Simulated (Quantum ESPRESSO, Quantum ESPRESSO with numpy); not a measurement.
# KI: deformation potentials from strained cells, part 2 of 2

Wanted: volume and shear deformation potentials of KI, with elastic constants from the same runs.

Quantum ESPRESSO 7.5; DFT LDA, scalar-relativistic, plane waves, PseudoDojo norm-conserving pseudopotentials.

So far. Step 6 (Ground state of the strained cell: uniform, -1 %): The run ends at a pressure of -1.01 GPa. Step 8 (Ground state of the strained cell: along z, +1 %): The run ends at a pressure of -1.40 GPa.

## Step 10: Ground state of the strained cell: along z, -1 %

The opposite sign, so that central differences cancel the even orders.

The cell differs from the one that the last finished run ended in (a 5.021 → 4.971 Å, b 5.021 → 4.971 Å, α 60.2 → 59.8°, β 60.2 → 59.8°, γ 59.7 → 60.3°).

scf.in

```
&CONTROL
  calculation = 'scf'
  prefix      = 'x'
  outdir      = './tmp'
  pseudo_dir  = './pseudo'
  tprnfor     = .true.
  tstress     = .true.
/
&SYSTEM
  ibrav       = 0
  nat         = 2
  ntyp        = 2
  ecutwfc     = 72.0
  occupations = 'fixed'
  nbnd        = 10
/
&ELECTRONS
  conv_thr         = 1.0d-10
  mixing_beta      = 0.7
  electron_maxstep = 100
/
ATOMIC_SPECIES
 K      39.0983  K.upf
 I     126.9045  I.upf
CELL_PARAMETERS angstrom
     0.000000000    3.532775000    3.497447250
     3.532775000    0.000000000    3.497447250
     3.532775000    3.532775000    0.000000000
ATOMIC_POSITIONS crystal
 K      0.000000000   0.000000000   0.000000000
 I      0.500000000   0.500000000   0.500000000
K_POINTS automatic
 4 4 4 0 0 0
```

Command:

```sh
$ OMP_NUM_THREADS=1 mpirun -n 8 pw.x -nk 8 -in scf.in > scf.out
```

The log of the run:

```text
[banner, memory and clock lines left out]
Program PWSCF v.7.5

     Message from routine setup:
     using ibrav=0 with symmetry is DISCOURAGED, use correct ibrav instead

     G-vector sticks info

     bravais-lattice index     =            0
     lattice parameter (alat)  =       9.3942  a.u.
     unit-cell volume          =     589.1281 (a.u.)^3
     number of atoms/cell      =            2
     number of atomic types    =            2
     number of electrons       =        16.00
[...]
atom    2 type  2   force =     0.00000000   -0.00000000    0.00000000

     Total force =     0.000000     Total SCF correction =     0.000000

     Computing stress (Cartesian axis) and pressure

          total   stress  (Ry/bohr**3)                   (kbar)     P=      -12.14
  -0.00008742   0.00000000   0.00000000          -12.86        0.00        0.00
   0.00000000  -0.00008742  -0.00000000            0.00      -12.86       -0.00
  -0.00000000  -0.00000000  -0.00007270           -0.00       -0.00      -10.69

     XML data file, charge density, pseudopotentials, collected wavefunctions
[key lines of the parts left out:]
!    total energy              =     -86.08793083 Ry
convergence has been achieved in   9 iterations
```

It took 3.9 s on 8 MPI ranks of Intel Xeon 6975P-C (Granite Rapids), shared host; peak memory 0.25 GiB; 29 s of CPU time.

The run ends at a pressure of -1.21 GPa.

## Step 11: Strained cell: along z, -1 %

bands.in

```
&CONTROL
  verbosity = 'high'
  calculation = 'bands'
  prefix      = 'x'
  outdir      = './tmp'
  pseudo_dir  = './pseudo'
/
&SYSTEM
  nbnd = 16
  ibrav       = 0
  nat         = 2
  ntyp        = 2
  ecutwfc     = 72.0
  occupations = 'fixed'
/
&ELECTRONS
  diago_full_acc = .true.
  diago_thr_init = 1.0d-9
  conv_thr         = 1.0d-10
  mixing_beta      = 0.7
  electron_maxstep = 100
/
ATOMIC_SPECIES
 K      39.0983  K.upf
 I     126.9045  I.upf
CELL_PARAMETERS angstrom
     0.000000000    3.532775000    3.497447250
     3.532775000    0.000000000    3.497447250
     3.532775000    3.532775000    0.000000000
ATOMIC_POSITIONS crystal
 K      0.000000000   0.000000000   0.000000000
 I      0.500000000   0.500000000   0.500000000
K_POINTS crystal
 2
   0.000000000  0.000000000  0.000000000 1
   0.000000000  0.000000000  0.000000000 1
```

Command:

```sh
$ OMP_NUM_THREADS=1 mpirun -n 8 pw.x -nk 8 -in bands.in > bands.out
```

The log of the run:

```text
[banner, memory and clock lines left out]
Program PWSCF v.7.5

     Atomic positions and unit cell read from directory:
     ./tmp/x.save/

     Message from routine setup:
     using ibrav=0 with symmetry is DISCOURAGED, use correct ibrav instead

     Message from routine divide_et_impera:
     suboptimal parallelization: some nodes have no k-points

     G-vector sticks info

     bravais-lattice index     =            0
     lattice parameter (alat)  =       9.3942  a.u.
     unit-cell volume          =     589.1281 (a.u.)^3
     number of atoms/cell      =            2
[...]
Band Structure Calculation
     Davidson diagonalization with overlap

     Computing kpt #:     1  of     1 on this pool

     ethr =  1.00E-09,  avg # of iterations = 50.0

     End of band structure calculation

          k = 0.0000 0.0000 0.0000 (  6061 PWs)   bands (ev):

   -26.9926 -10.6775 -10.6760 -10.6760  -9.4558   1.1794   1.1794   1.1817
     4.8052   7.4553   7.4553   7.5157   8.2229   8.2662  10.7200  13.6629

          k = 0.0000 0.0000 0.0000 (  6061 PWs)   bands (ev):

   -26.9926 -10.6775 -10.6760 -10.6760  -9.4558   1.1794   1.1794   1.1817
     4.8052   7.4553   7.4553   7.5157   8.2229   8.2662  10.7200  13.6629

     XML data file, pseudopotentials, collected wavefunctions
```

Wall time 1.9 s (8 MPI ranks); peak memory 0.25 GiB; 13 s of CPU time.

From the highest filled level of the list; bands 1 to 8 are filled. Levels at the listed points:

```csv
k1,k2,k3,band 6 (eV),band 7 (eV),band 8 (eV),band 9 (eV),band 10 (eV),band 11 (eV)
0,0,0,-0.0022,-0.0022,0,3.623,6.274,6.274
0,0,0,-0.0022,-0.0022,0,3.623,6.274,6.274
```

## Step 12: Ground state of the strained cell: shear along [111], +1 %

A shear along [111] gives the trigonal potential and C44.

The cell differs from the one that the last finished run ended in (a 4.971 → 5.047 Å, b 4.971 → 5.047 Å, c 4.996 → 5.047 Å, α 59.8 → 58.7°, β 59.8 → 58.7°, γ 60.3 → 58.7°).

scf.in, as its differences from that of step 10:

```diff
@@ -25,5 +25,5 @@
 CELL_PARAMETERS angstrom
-     0.000000000    3.532775000    3.497447250
-     3.532775000    0.000000000    3.497447250
-     3.532775000    3.532775000    0.000000000
+     0.070655500    3.568102750    3.568102750
+     3.568102750    0.070655500    3.568102750
+     3.568102750    3.568102750    0.070655500
 ATOMIC_POSITIONS crystal
```

Command:

```sh
$ OMP_NUM_THREADS=1 mpirun -n 8 pw.x -nk 8 -in scf.in > scf.out
```

The log of the run:

```text
[banner, memory and clock lines left out]
Program PWSCF v.7.5

     Message from routine setup:
     using ibrav=0 with symmetry is DISCOURAGED, use correct ibrav instead

     G-vector sticks info

     bravais-lattice index     =            0
     lattice parameter (alat)  =       9.5366  a.u.
     unit-cell volume          =     594.9015 (a.u.)^3
     number of atoms/cell      =            2
     number of atomic types    =            2
     number of electrons       =        16.00
[...]
atom    2 type  2   force =    -0.00000000    0.00000000   -0.00000000

     Total force =     0.000000     Total SCF correction =     0.000000

     Computing stress (Cartesian axis) and pressure

          total   stress  (Ry/bohr**3)                   (kbar)     P=      -13.12
  -0.00008918  -0.00000585  -0.00000585          -13.12       -0.86       -0.86
  -0.00000585  -0.00008918  -0.00000585           -0.86      -13.12       -0.86
  -0.00000585  -0.00000585  -0.00008918           -0.86       -0.86      -13.12

     XML data file, charge density, pseudopotentials, collected wavefunctions
[key lines of the parts left out:]
!    total energy              =     -86.08736377 Ry
convergence has been achieved in   9 iterations
```

It took 3.9 s on 8 MPI ranks; peak memory 0.25 GiB; 29 s of CPU time.

The run ends at a pressure of -1.31 GPa.

## Step 13: Strained cell: shear along [111], +1 %

bands.in, as its differences from that of step 11:

```diff
@@ -26,5 +26,5 @@
 CELL_PARAMETERS angstrom
-     0.000000000    3.532775000    3.497447250
-     3.532775000    0.000000000    3.497447250
-     3.532775000    3.532775000    0.000000000
+     0.070655500    3.568102750    3.568102750
+     3.568102750    0.070655500    3.568102750
+     3.568102750    3.568102750    0.070655500
 ATOMIC_POSITIONS crystal
```

Command:

```sh
$ OMP_NUM_THREADS=1 mpirun -n 8 pw.x -nk 8 -in bands.in > bands.out
```

The log of the run:

```text
[banner, memory and clock lines left out]
Program PWSCF v.7.5

     Atomic positions and unit cell read from directory:
     ./tmp/x.save/

     Message from routine setup:
     using ibrav=0 with symmetry is DISCOURAGED, use correct ibrav instead

     Message from routine divide_et_impera:
     suboptimal parallelization: some nodes have no k-points

     G-vector sticks info

     bravais-lattice index     =            0
     lattice parameter (alat)  =       9.5366  a.u.
     unit-cell volume          =     594.9015 (a.u.)^3
     number of atoms/cell      =            2
[...]
Band Structure Calculation
     Davidson diagonalization with overlap

     Computing kpt #:     1  of     1 on this pool

     ethr =  1.00E-09,  avg # of iterations = 58.0

     End of band structure calculation

          k = 0.0000 0.0000 0.0000 (  6117 PWs)   bands (ev):

   -27.0790 -10.7619 -10.7619 -10.7599  -9.5079   1.0606   1.1409   1.1409
     4.7124   7.2702   7.4866   7.4866   8.1774   8.1774  10.6413  13.4552

          k = 0.0000 0.0000 0.0000 (  6117 PWs)   bands (ev):

   -27.0790 -10.7619 -10.7619 -10.7599  -9.5079   1.0606   1.1409   1.1409
     4.7124   7.2702   7.4866   7.4866   8.1774   8.1774  10.6413  13.4552

     XML data file, pseudopotentials, collected wavefunctions
```

It took 2.1 s on 8 MPI ranks; peak memory 0.25 GiB.

From the highest filled level of the list; bands 1 to 8 are filled. Levels at the listed points:

```csv
k1,k2,k3,band 6 (eV),band 7 (eV),band 8 (eV),band 9 (eV),band 10 (eV),band 11 (eV)
0,0,0,-0.0803,0,0,3.571,6.129,6.346
0,0,0,-0.0803,0,0,3.571,6.129,6.346
```

## Step 14: Ground state of the strained cell: shear along [111], -1 %

The opposite sign, so that central differences cancel the even orders.

The cell differs from the one that the last finished run ended in (a 5.047 → 4.947 Å, b 5.047 → 4.947 Å, c 5.047 → 4.947 Å, α 58.7 → 61.3°, β 58.7 → 61.3°, γ 58.7 → 61.3°).

scf.in, as its differences from that of step 12:

```diff
@@ -25,5 +25,5 @@
 CELL_PARAMETERS angstrom
-     0.070655500    3.568102750    3.568102750
-     3.568102750    0.070655500    3.568102750
-     3.568102750    3.568102750    0.070655500
+    -0.070655500    3.497447250    3.497447250
+     3.497447250   -0.070655500    3.497447250
+     3.497447250    3.497447250   -0.070655500
 ATOMIC_POSITIONS crystal
```

Command:

```sh
$ OMP_NUM_THREADS=1 mpirun -n 8 pw.x -nk 8 -in scf.in > scf.out
```

The log of the run:

```text
[banner, memory and clock lines left out]
Program PWSCF v.7.5

     Message from routine setup:
     using ibrav=0 with symmetry is DISCOURAGED, use correct ibrav instead

     G-vector sticks info

     bravais-lattice index     =            0
     lattice parameter (alat)  =       9.3478  a.u.
     unit-cell volume          =     594.8992 (a.u.)^3
     number of atoms/cell      =            2
     number of atomic types    =            2
     number of electrons       =        16.00
[...]
atom    2 type  2   force =    -0.00000000   -0.00000000    0.00000000

     Total force =     0.000000     Total SCF correction =     0.000000

     Computing stress (Cartesian axis) and pressure

          total   stress  (Ry/bohr**3)                   (kbar)     P=      -13.12
  -0.00008922   0.00000532   0.00000532          -13.12        0.78        0.78
   0.00000532  -0.00008922   0.00000532            0.78      -13.12        0.78
   0.00000532   0.00000532  -0.00008922            0.78        0.78      -13.12

     XML data file, charge density, pseudopotentials, collected wavefunctions
[key lines of the parts left out:]
!    total energy              =     -86.08736900 Ry
convergence has been achieved in   8 iterations
```

Elapsed: 3.2 s, on 8 MPI ranks; peak memory 0.25 GiB; 23 s of CPU time.

The run ends at a pressure of -1.31 GPa.

## Step 15: Strained cell: shear along [111], -1 %

bands.in, as its differences from that of step 13:

```diff
@@ -26,5 +26,5 @@
 CELL_PARAMETERS angstrom
-     0.070655500    3.568102750    3.568102750
-     3.568102750    0.070655500    3.568102750
-     3.568102750    3.568102750    0.070655500
+    -0.070655500    3.497447250    3.497447250
+     3.497447250   -0.070655500    3.497447250
+     3.497447250    3.497447250   -0.070655500
 ATOMIC_POSITIONS crystal
```

Command:

```sh
$ OMP_NUM_THREADS=1 mpirun -n 8 pw.x -nk 8 -in bands.in > bands.out
```

The log of the run:

```text
[banner, memory and clock lines left out]
Program PWSCF v.7.5

     Atomic positions and unit cell read from directory:
     ./tmp/x.save/

     Message from routine setup:
     using ibrav=0 with symmetry is DISCOURAGED, use correct ibrav instead

     Message from routine divide_et_impera:
     suboptimal parallelization: some nodes have no k-points

     G-vector sticks info

     bravais-lattice index     =            0
     lattice parameter (alat)  =       9.3478  a.u.
     unit-cell volume          =     594.8992 (a.u.)^3
     number of atoms/cell      =            2
[...]
Band Structure Calculation
     Davidson diagonalization with overlap

     Computing kpt #:     1  of     1 on this pool

     ethr =  1.00E-09,  avg # of iterations = 44.0

     End of band structure calculation

          k = 0.0000 0.0000 0.0000 (  6123 PWs)   bands (ev):

   -27.0790 -10.7624 -10.7605 -10.7605  -9.5080   1.0890   1.0890   1.1642
     4.7127   7.3366   7.3366   7.5704   8.1775   8.1775  10.6416  13.5173

          k = 0.0000 0.0000 0.0000 (  6123 PWs)   bands (ev):

   -27.0790 -10.7624 -10.7605 -10.7605  -9.5080   1.0890   1.0890   1.1642
     4.7127   7.3366   7.3366   7.5704   8.1775   8.1775  10.6416  13.5173

     XML data file, pseudopotentials, collected wavefunctions
```

Elapsed: 2.3 s, on 8 MPI ranks; peak memory 0.25 GiB.

From the highest filled level of the list; bands 1 to 8 are filled. Levels at the listed points:

```csv
k1,k2,k3,band 6 (eV),band 7 (eV),band 8 (eV),band 9 (eV),band 10 (eV),band 11 (eV)
0,0,0,-0.0753,-0.0753,0,3.549,6.172,6.172
0,0,0,-0.0753,-0.0753,0,3.549,6.172,6.172
```

## Step 16: Deformation potentials

Levels of different cells share no zero. Differences between bands need none; single edges are taken against the potential at the nuclei and a deep semicore band.

This step: DFT LDA, scalar-relativistic, plane waves, PseudoDojo norm-conserving pseudopotentials (Quantum ESPRESSO with numpy post-processing).

Numbers from this step:

```yaml
bulk_modulus: 9 GPa
conduction_volume_potential: -0.565 eV, from the deepest semicore band
valence_volume_potential: 1.683 eV, from the deepest semicore band
c11: 22.3 GPa
c12: 2.4 GPa
c44: 4.1 GPa
shear_deformation_potential_b: -0.061 eV (Bir-Pikus, valence band at Γ)
shear_deformation_potential_d: -1.497 eV (Bir-Pikus, valence band at Γ)
effective_acoustic_potentials: 0.57, 2.43 eV, electrons and holes, as the scattering model takes them: the volume part, with a shear part where a uniaxial potential or b and d were obtained; below cubic symmetry the r.m.s. over the strain directions that were run, each counted once
volume_deformation_potential_of_the_gap: -2.248 eV, dE_gap/dlnV
pressure_coefficient_of_the_gap: 248.4 meV/GPa
```

Central differences at +-0.01; hydro per unit volume strain; trig: xy = yz = xz; mean over a degenerate set; potential at the nuclei: smooth potential under a Gaussian of 0.2 Å, mean over atoms; neither reference gives absolute potentials. Deformation, by row:

```csv
strain,band,point,kx (Å⁻¹),ky (Å⁻¹),kz (Å⁻¹),"dE/d(strain), from the electrostatic potential at the nuclei (eV)",the same from the deepest semicore band (eV),lowest branch less the mean (eV),highest branch less the mean (eV)
hydro,conduction,Γ,0,0,0,-1.591,-0.565,-,-
hydro,valence,Γ,0,0,0,0.657,1.683,0,0
zz,conduction,Γ,0,0,0,-1.584,-0.562,-,-
zz,valence,Γ,0,0,0,0.659,1.681,-0.122,0.061
trig,conduction,Γ,0,0,0,-0.019,-0.012,-,-
trig,valence,Γ,0,0,0,0.003,0.01,-5.186,2.593
```

One per cent more volume, by uniform scaling, moves the gap of 3.60 eV by -22 meV.

## Step 17: Results

* bulk modulus: 9 GPa
* conduction volume potential: -0.565 eV, from the deepest semicore band
* valence volume potential: 1.683 eV, from the deepest semicore band
* C11: 22.3 GPa
* C12: 2.4 GPa
* C44: 4.1 GPa
* shear deformation potential b: -0.061 eV (Bir-Pikus, valence band at Γ)
* shear deformation potential d: -1.497 eV (Bir-Pikus, valence band at Γ)
* effective acoustic potentials: 0.57, 2.43 eV, electrons and holes, as the scattering model takes them: the volume part, with a shear part where a uniaxial potential or b and d were obtained; below cubic symmetry the r.m.s. over the strain directions that were run, each counted once
* volume deformation potential of the gap: -2.248 eV, dE_gap/dlnV
* pressure coefficient of the gap: 248.4 meV/GPa

**Reading.** The gap changes by -2.25 eV per unit of uniform volume strain, and by 248 meV per GPa of hydrostatic pressure. Uniform shrinking of the cell opens the gap. Differences between bands need no reference. Shifts of a single edge depend on the reference, and neither one used here is absolute. Spin–orbit coupling is left out, which can shift and split bands of the heavier elements.

[Launcher and loader lines and one remark on files are left out of these logs.]

[Logs are printed without paths, hosts, clocks, repeated set-up lines and the standing remarks that a program may print on its own settings, such as how far it seeks lower states.]

[Hosts, paths, dates, database ids (printed as entryN), source tags and the programs' standing remarks are cut or masked in the printed files.]
